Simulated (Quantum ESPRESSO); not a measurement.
# NiS: parallel and opposed starts, part 2 of 3

Aim: find out which collinear order of NiS costs least.

Quantum ESPRESSO 7.5; PBE with U = 6 eV on Ni d (ortho-atomic projectors); plane waves with GBRV 1.5 PBE potentials, no spin-orbit coupling.

So far: Set-up; Run 1 (ferro ++).

### Step 3. Start 2: antiferro q=(0,0,1/2) +−+−

This order needs a doubled cell of 8 atoms. The wavevector q is in fractions of the reciprocal vectors of the crystal's primitive cell, as the cells of these inputs are built from it; moments change sign between cells as cos(2π q·R).

Input file pw.in:

```
&CONTROL
  calculation = 'scf'
  prefix = 'pwscf'
  outdir = './tmp'
  pseudo_dir = './pseudo'
  disk_io = 'nowf'
/
&SYSTEM
  ibrav = 0
  celldm(1) = 8
  nat = 8
  ntyp = 3
  ecutwfc = 40
  ecutrho = 280
  nbnd = 61
  occupations = 'smearing'
  smearing = 'fd'
  degauss = 0.00367493
  nspin = 2
  starting_magnetization(1) = 0.1111
  starting_magnetization(2) = -0.1111
  starting_magnetization(3) = 0
/
&ELECTRONS
  conv_thr = 1.6d-08
  electron_maxstep = 150
  mixing_beta = 0.3
/
ATOMIC_SPECIES
Ni1    58.6934 ni_pbe_v1.4.uspp.F.UPF
Ni2    58.6934 ni_pbe_v1.4.uspp.F.UPF
S      32.0600 s_pbe_v1.4.uspp.F.UPF
CELL_PARAMETERS alat
   0.8102200759333    0.0000000000000    0.0000000000000
  -0.4051100379666    0.7016711684190    0.0000000000000
   0.0000000000000    0.0000000000000    2.5227843763754
ATOMIC_POSITIONS crystal
Ni1     0.0000000000    0.0000000000    0.0000000000
Ni2     0.0000000000    0.0000000000    0.5000000000
Ni1     0.0000000000    0.0000000000    0.2500000000
Ni2     0.0000000000    0.0000000000    0.7500000000
S       0.3333333333    0.6666666667    0.1250000000
S       0.3333333333    0.6666666667    0.6250000000
S       0.6666666667    0.3333333333    0.3750000000
S       0.6666666667    0.3333333333    0.8750000000
K_POINTS automatic
8 8 2 0 0 0
HUBBARD {ortho-atomic}
U Ni1-3d 6.0000
U Ni2-3d 6.0000
```

The run is started by

```
$ OMP_NUM_THREADS=1 mpirun -n 4 pw.x -nk 4 -in pw.in > pw.out
```

What it wrote:

```text
[banner, memory and clock lines left out]
Program PWSCF v.7.5 starts

     Message from routine setup:
     using ibrav=0 with symmetry is DISCOURAGED, use correct ibrav instead

     bravais-lattice index     =            0
     lattice parameter (alat)  =       8.0000  a.u.
     unit-cell volume          =     734.3223 (a.u.)^3
     number of atoms/cell      =            8
     number of atomic types    =            3
     number of electrons       =        96.00
     number of Kohn-Sham states=           61
     kinetic-energy cutoff     =      40.0000  Ry
     charge density cutoff     =     280.0000  Ry
     scf convergence threshold =      1.6E-08
     mixing beta               =       0.3000
     number of iterations used =            8  plain     mixing
     Exchange-correlation=  SLA  PW   PBX  PBC
                           (   1   4   3   4   0   0   0)
     Hubbard projectors: ortho-atomic
     Hubbard parameters of DFT+U (Dudarev formulation) in eV:
     U(Ni1-3d) =  6.0000
     U(Ni2-3d) =  6.0000

     Internal variables: lda_plus_u =T, lda_plus_u_kind = 0

     Internal variables: orbital_resolved =F, hub_pot_fix =F, apply_U = F

     celldm(1)=   8.000000  celldm(2)=   0.000000  celldm(3)=   0.000000
     celldm(4)=   0.000000  celldm(5)=   0.000000  celldm(6)=   0.000000

     crystal axes: (cart. coord. in units of alat)
               a(1) = (   0.810220   0.000000   0.000000 )
               a(2) = (  -0.405110   0.701671   0.000000 )
               a(3) = (   0.000000   0.000000   2.522784 )

     reciprocal axes: (cart. coord. in units 2 pi/alat)
               b(1) = (  1.234233  0.712585 -0.000000 )
               b(2) = (  0.000000  1.425169  0.000000 )
               b(3) = (  0.000000 -0.000000  0.396387 )

     PseudoPot. # 1 for Ni read from file:
     ni_pbe_v1.4.uspp.F.UPF
     Pseudo is Ultrasoft + core correction, Zval = 18.0

     PseudoPot. # 2 for Ni read from file:
     ni_pbe_v1.4.uspp.F.UPF
     Pseudo is Ultrasoft + core correction, Zval = 18.0

     PseudoPot. # 3 for S  read from file:
     s_pbe_v1.4.uspp.F.UPF
     Pseudo is Ultrasoft + core correction, Zval =  6.0

     atomic species   valence    mass     pseudopotential
     Ni1              18.00    58.69340     Ni( 1.00)
     Ni2              18.00    58.69340     Ni( 1.00)
     S                 6.00    32.06000     S ( 1.00)

     Starting magnetic structure
     atomic species   magnetization
     Ni1             0.111
     Ni2            -0.111
     S               0.000

     12 Sym. Ops. (no inversion) found ( 6 have fractional translation)

   Cartesian axes

     site n.     atom                  positions (alat units)
         1        Ni1    tau(   1) = (   0.0000000   0.0000000   0.0000000  )
         2        Ni2    tau(   2) = (   0.0000000   0.0000000   1.2613922  )
         3        Ni1    tau(   3) = (   0.0000000   0.0000000   0.6306961  )
         4        Ni2    tau(   4) = (   0.0000000   0.0000000   1.8920883  )
         5        S      tau(   5) = (  -0.0000000   0.4677808   0.3153480  )
         6        S      tau(   6) = (  -0.0000000   0.4677808   1.5767402  )
         7        S      tau(   7) = (   0.4051100   0.2338904   0.9460441  )
         8        S      tau(   8) = (   0.4051100   0.2338904   2.2074363  )

     number of k points=    20  Fermi-Dirac smearing, width (Ry)=  0.0037
                       cart. coord. in units 2pi/alat
        k(    1) = (   0.0000000   0.0000000   0.0000000), wk =   0.0078125
        k(    2) = (   0.0000000   0.0000000  -0.1981937), wk =   0.0078125
        k(    3) = (   0.0000000   0.1781461   0.0000000), wk =   0.0468750
        k(    4) = (   0.0000000   0.1781461  -0.1981937), wk =   0.0468750
        k(    5) = (   0.0000000   0.3562923   0.0000000), wk =   0.0468750
        [... 15 further k-points ...]

     Dense  grid:    58175 G-vectors     FFT dimensions: (  36,  36, 108)

     Smooth grid:    25023 G-vectors     FFT dimensions: (  27,  27,  96)

     Check: negative core charge=   -0.000009
     Generating pointlists ...
     new r_m :   0.2327 (alat units)  1.8617 (a.u.) for type    1
     new r_m :   0.2327 (alat units)  1.8617 (a.u.) for type    2
     new r_m :   0.2327 (alat units)  1.8617 (a.u.) for type    3

     Initial potential from superposition of free atoms

     starting charge      87.9999, renormalised to      96.0000

     STARTING HUBBARD OCCUPATIONS:

     =================== HUBBARD OCCUPATIONS ===================
     ------------------------ ATOM    1 ------------------------
     Tr[ns(  1)] (up, down, total) =   5.00000  3.00000  8.00000
     Atomic magnetic moment for atom   1 =   2.00000
     [... lines left out ...]
     ------------------------ ATOM    2 ------------------------
     Tr[ns(  2)] (up, down, total) =   3.00000  5.00000  8.00000
     Atomic magnetic moment for atom   2 =  -2.00000
     [... lines left out ...]
     ------------------------ ATOM    3 ------------------------
     Tr[ns(  3)] (up, down, total) =   5.00000  3.00000  8.00000
     Atomic magnetic moment for atom   3 =   2.00000
     [... lines left out ...]
     ------------------------ ATOM    4 ------------------------
     Tr[ns(  4)] (up, down, total) =   3.00000  5.00000  8.00000
     Atomic magnetic moment for atom   4 =  -2.00000
     [... lines left out ...]
     Number of occupied Hubbard levels =   32.0000

     Atomic wfc used for Hubbard projectors are orthogonalized

     Starting wfcs are   68 randomized atomic wfcs

     Self-consistent Calculation

     iteration #  1     ecut=    40.00 Ry     beta= 0.30
     Davidson diagonalization with overlap
     ethr =  1.00E-02,  avg # of iterations =  6.1

     =================== HUBBARD OCCUPATIONS ===================
     ------------------------ ATOM    1 ------------------------
     Tr[ns(  1)] (up, down, total) =   1.41694  0.55717  1.97411
     Atomic magnetic moment for atom   1 =   0.85977
     [... lines left out ...]
     ------------------------ ATOM    2 ------------------------
     Tr[ns(  2)] (up, down, total) =   0.55724  1.41686  1.97410
     Atomic magnetic moment for atom   2 =  -0.85961
     [... lines left out ...]
     ------------------------ ATOM    3 ------------------------
     Tr[ns(  3)] (up, down, total) =   1.41694  0.55717  1.97411
     Atomic magnetic moment for atom   3 =   0.85977
     [... lines left out ...]
     ------------------------ ATOM    4 ------------------------
     Tr[ns(  4)] (up, down, total) =   0.55724  1.41686  1.97410
     Atomic magnetic moment for atom   4 =  -0.85961
     [... lines left out ...]
     Number of occupied Hubbard levels =    7.8964

     total energy              =   -1412.05433122 Ry
     estimated scf accuracy    <     180.64879032 Ry

     total magnetization       =     0.00 Bohr mag/cell
     absolute magnetization    =     4.13 Bohr mag/cell

     iteration #  2     ecut=    40.00 Ry     beta= 0.30
     Davidson diagonalization with overlap
     ethr =  1.00E-02,  avg # of iterations =  3.2

     total energy              =   -1464.39660756 Ry
     estimated scf accuracy    <      66.58104488 Ry

     total magnetization       =     0.00 Bohr mag/cell
     absolute magnetization    =     0.41 Bohr mag/cell

     [... further iterations left out ...]

     iteration # 21     ecut=    40.00 Ry     beta= 0.30
     Davidson diagonalization with overlap
     ethr =  1.43E-10,  avg # of iterations =  2.0

     total energy              =   -1468.96981994 Ry
     estimated scf accuracy    <       0.00000003 Ry

     total magnetization       =     0.00 Bohr mag/cell
     absolute magnetization    =     6.80 Bohr mag/cell

     iteration # 22     ecut=    40.00 Ry     beta= 0.30
     Davidson diagonalization with overlap
     ethr =  2.63E-11,  avg # of iterations =  3.4

     Magnetic moment per site  (integrated on atomic sphere of radius R)
     atom   1 (R=0.233)  charge= 16.3424  magn=  1.4487
     atom   2 (R=0.233)  charge= 16.3424  magn= -1.4487
     atom   3 (R=0.233)  charge= 16.3424  magn=  1.4487
     atom   4 (R=0.233)  charge= 16.3424  magn= -1.4487
     atom   5 (R=0.233)  charge=  4.1633  magn=  0.2180
     atom   6 (R=0.233)  charge=  4.1632  magn= -0.2180
     atom   7 (R=0.233)  charge=  4.1424  magn=  0.0000
     atom   8 (R=0.233)  charge=  4.1424  magn=  0.0000

     End of self-consistent calculation

     =================== HUBBARD OCCUPATIONS ===================
     ------------------------ ATOM    1 ------------------------
     Tr[ns(  1)] (up, down, total) =   4.93204  3.49549  8.42753
     Atomic magnetic moment for atom   1 =   1.43655
     [... lines left out ...]
     ------------------------ ATOM    2 ------------------------
     Tr[ns(  2)] (up, down, total) =   3.49548  4.93203  8.42751
     Atomic magnetic moment for atom   2 =  -1.43656
     [... lines left out ...]
     ------------------------ ATOM    3 ------------------------
     Tr[ns(  3)] (up, down, total) =   4.93204  3.49549  8.42753
     Atomic magnetic moment for atom   3 =   1.43655
     [... lines left out ...]
     ------------------------ ATOM    4 ------------------------
     Tr[ns(  4)] (up, down, total) =   3.49548  4.93203  8.42751
     Atomic magnetic moment for atom   4 =  -1.43656
     [... lines left out ...]
     Number of occupied Hubbard levels =   33.7101

     [... lines left out ...]
     the Fermi energy is    12.9589 ev

!    total energy              =   -1468.96982028 Ry
     estimated scf accuracy    <       0.00000001 Ry
     smearing contrib. (-TS)   =      -0.00000298 Ry
     internal energy E=F+TS    =   -1468.96981730 Ry

     The total energy is F=E-TS. E is the sum of the following terms:
     one-electron contribution =   -1035.52229315 Ry
     hartree contribution      =     566.72188897 Ry
     xc contribution           =    -176.72827926 Ry
     ewald contribution        =    -823.91140845 Ry
     Hubbard energy            =       0.47027459 Ry

     total magnetization       =     0.00 Bohr mag/cell
     absolute magnetization    =     6.80 Bohr mag/cell

     convergence has been achieved in  22 iterations
```

Wall time 96 s (4 MPI ranks of Arm Neoverse V2, shared host); peak memory 0.74 GiB.

Spin moment in the atom's sphere by atom:

```csv
atom,spin moment in the atom's sphere (μB)
Ni1,1.45
Ni2,-1.45
Ni3,1.45
Ni4,-1.45
S5,0.22
S6,-0.22
S7,0.00
S8,0.00
```

Read from the output:

| Quantity | Value |
| --- | --- |
| smearing term TS | 4.05e-5 eV |
| magnetization | 0 μB |
| absolute magnetization | 6.804 μB |
| final state | antiferromagnetic |

### Step 4. Run 3 (antiferro +−)

Input file pw.in:

```
&CONTROL
  calculation = 'scf'
  prefix = 'pwscf'
  outdir = './tmp'
  pseudo_dir = './pseudo'
  disk_io = 'nowf'
/
&SYSTEM
  ibrav = 0
  celldm(1) = 8
  nat = 4
  ntyp = 3
  ecutwfc = 40
  ecutrho = 280
  nbnd = 33
  occupations = 'smearing'
  smearing = 'fd'
  degauss = 0.00367493
  nspin = 2
  starting_magnetization(1) = 0.1111
  starting_magnetization(2) = -0.1111
  starting_magnetization(3) = 0
/
&ELECTRONS
  conv_thr = 8d-09
  electron_maxstep = 150
  mixing_beta = 0.3
/
ATOMIC_SPECIES
Ni1    58.6934 ni_pbe_v1.4.uspp.F.UPF
Ni2    58.6934 ni_pbe_v1.4.uspp.F.UPF
S      32.0600 s_pbe_v1.4.uspp.F.UPF
CELL_PARAMETERS alat
   0.8102200759333    0.0000000000000    0.0000000000000
  -0.4051100379666    0.7016711684190    0.0000000000000
   0.0000000000000    0.0000000000000    1.2613921881877
ATOMIC_POSITIONS crystal
Ni1     0.0000000000    0.0000000000    0.0000000000
Ni2     0.0000000000    0.0000000000    0.5000000000
S       0.3333333333    0.6666666667    0.2500000000
S       0.6666666667    0.3333333333    0.7500000000
K_POINTS automatic
8 8 4 0 0 0
HUBBARD {ortho-atomic}
U Ni1-3d 6.0000
U Ni2-3d 6.0000
```

What it wrote:

```text
     [... lines left out ...]
Program PWSCF v.7.5 starts
     [... lines left out ...]
     number of atoms/cell      =            4
     [... lines left out ...]
     number of electrons       =        48.00
     number of Kohn-Sham states=           33
     kinetic-energy cutoff     =      40.0000  Ry
     charge density cutoff     =     280.0000  Ry
     scf convergence threshold =      8.0E-09
     [... lines left out ...]
     12 Sym. Ops., with inversion, found
     [... lines left out ...]
     number of k points=    35  Fermi-Dirac smearing, width (Ry)=  0.0037
     [... lines left out ...]
     iteration # 23     ecut=    40.00 Ry     beta= 0.30
     [... lines left out ...]
     Magnetic moment per site  (integrated on atomic sphere of radius R)
     atom   1 (R=0.233)  charge= 16.3560  magn=  1.3856
     atom   2 (R=0.233)  charge= 16.3560  magn= -1.3856
     atom   3 (R=0.233)  charge=  4.1454  magn= -0.0000
     atom   4 (R=0.233)  charge=  4.1454  magn= -0.0000
     [... lines left out ...]
     Tr[ns(  1)] (up, down, total) =   4.92320  3.53330  8.45650
     [... lines left out ...]
     Tr[ns(  2)] (up, down, total) =   3.53331  4.92320  8.45651
     [... lines left out ...]
     the Fermi energy is    13.0379 ev
!    total energy              =    -734.49883111 Ry
     estimated scf accuracy    <          4.6E-09 Ry
     smearing contrib. (-TS)   =      -0.00000002 Ry
     [... lines left out ...]
     total magnetization       =     0.00 Bohr mag/cell
     absolute magnetization    =     3.14 Bohr mag/cell
     convergence has been achieved in  23 iterations
```

Wall time 39 s (4 MPI ranks); peak memory 0.47 GiB.

Spin moment in the atom's sphere by atom:

```csv
atom,spin moment in the atom's sphere (μB)
Ni1,1.39
Ni2,-1.39
S3,0.00
S4,0.00
```

Numbers from this step:

- smearing term TS: 3.31e-7 eV
- magnetization: 0 μB
- absolute magnetization: 3.145 μB
- final state: antiferromagnetic

### Step 5. Start 4: antiferro q=(0,1/2,0) +−+−

The cell is doubled to 8 atoms to hold this order.

Input file pw.in:

```
&CONTROL
  calculation = 'scf'
  prefix = 'pwscf'
  outdir = './tmp'
  pseudo_dir = './pseudo'
  disk_io = 'nowf'
/
&SYSTEM
  ibrav = 0
  celldm(1) = 8
  nat = 8
  ntyp = 3
  ecutwfc = 40
  ecutrho = 280
  nbnd = 61
  occupations = 'smearing'
  smearing = 'fd'
  degauss = 0.00367493
  nspin = 2
  starting_magnetization(1) = 0.1111
  starting_magnetization(2) = -0.1111
  starting_magnetization(3) = 0
/
&ELECTRONS
  conv_thr = 1.6d-08
  electron_maxstep = 150
  mixing_beta = 0.3
/
ATOMIC_SPECIES
Ni1    58.6934 ni_pbe_v1.4.uspp.F.UPF
Ni2    58.6934 ni_pbe_v1.4.uspp.F.UPF
S      32.0600 s_pbe_v1.4.uspp.F.UPF
CELL_PARAMETERS alat
   0.8102200759333    0.0000000000000    0.0000000000000
  -0.8102200759333    1.4033423368379    0.0000000000000
   0.0000000000000    0.0000000000000    1.2613921881877
ATOMIC_POSITIONS crystal
Ni1     0.0000000000    0.0000000000    0.0000000000
Ni2     0.0000000000    0.5000000000    0.0000000000
Ni1     0.0000000000    0.0000000000    0.5000000000
Ni2     0.0000000000    0.5000000000    0.5000000000
S       0.3333333333    0.3333333334    0.2500000000
S       0.3333333333    0.8333333333    0.2500000000
S       0.6666666667    0.1666666666    0.7500000000
S       0.6666666667    0.6666666666    0.7500000000
K_POINTS automatic
8 4 4 0 0 0
HUBBARD {ortho-atomic}
U Ni1-3d 6.0000
U Ni2-3d 6.0000
```

What it wrote:

```text
     [... lines left out ...]
Program PWSCF v.7.5 starts
     [... lines left out ...]
     number of atoms/cell      =            8
     [... lines left out ...]
     number of electrons       =        96.00
     number of Kohn-Sham states=           61
     kinetic-energy cutoff     =      40.0000  Ry
     charge density cutoff     =     280.0000  Ry
     scf convergence threshold =      1.6E-08
     [... lines left out ...]
      8 Sym. Ops., with inversion, found ( 4 have fractional translation)
     [... lines left out ...]
     number of k points=    39  Fermi-Dirac smearing, width (Ry)=  0.0037
     [... lines left out ...]
     iteration # 26     ecut=    40.00 Ry     beta= 0.30
     [... lines left out ...]
     Magnetic moment per site  (integrated on atomic sphere of radius R)
     atom   1 (R=0.233)  charge= 16.3467  magn=  1.4285
     atom   2 (R=0.233)  charge= 16.3467  magn= -1.4285
     atom   3 (R=0.233)  charge= 16.3467  magn=  1.4285
     atom   4 (R=0.233)  charge= 16.3467  magn= -1.4285
     atom   5 (R=0.233)  charge=  4.1507  magn= -0.0719
     atom   6 (R=0.233)  charge=  4.1507  magn=  0.0719
     atom   7 (R=0.233)  charge=  4.1507  magn=  0.0719
     atom   8 (R=0.233)  charge=  4.1507  magn= -0.0719
     [... lines left out ...]
     Tr[ns(  1)] (up, down, total) =   4.92831  3.50763  8.43594
     [... lines left out ...]
     Tr[ns(  2)] (up, down, total) =   3.50763  4.92831  8.43594
     [... lines left out ...]
     Tr[ns(  3)] (up, down, total) =   4.92831  3.50763  8.43594
     [... lines left out ...]
     Tr[ns(  4)] (up, down, total) =   3.50763  4.92831  8.43594
     [... lines left out ...]
     the Fermi energy is    12.9178 ev
!    total energy              =   -1468.96228163 Ry
     estimated scf accuracy    <          6.4E-09 Ry
     smearing contrib. (-TS)   =      -0.00009309 Ry
     [... lines left out ...]
     total magnetization       =    -0.00 Bohr mag/cell
     absolute magnetization    =     6.49 Bohr mag/cell
     convergence has been achieved in  26 iterations
```

Elapsed: 3.6 min, on 4 MPI ranks; peak memory 0.88 GiB; 14 min of CPU time.

This step gave:

```yaml
smearing_term_ts: 0.001267 eV
magnetization: 0 μB
absolute_magnetization: 6.486 μB
final_state: antiferromagnetic
largest_moment: 1.428 μB
```

(Continued in part 3 of 3.)

[Logs and program files are shortened in this print: banners, set-up blocks, solver, clock and traceback lines can be left out without a mark of their own.]

[Logs are printed without paths, hosts, clocks, repeated set-up lines and the standing remarks that a program may print on its own settings, such as how far it seeks lower states.]

[Hosts, paths, dates, database ids (printed as entryN), source tags and the programs' standing remarks are cut or masked in the printed files.]

[Where a cell is said to come from a database of computed structures, the database is the Materials Project.]
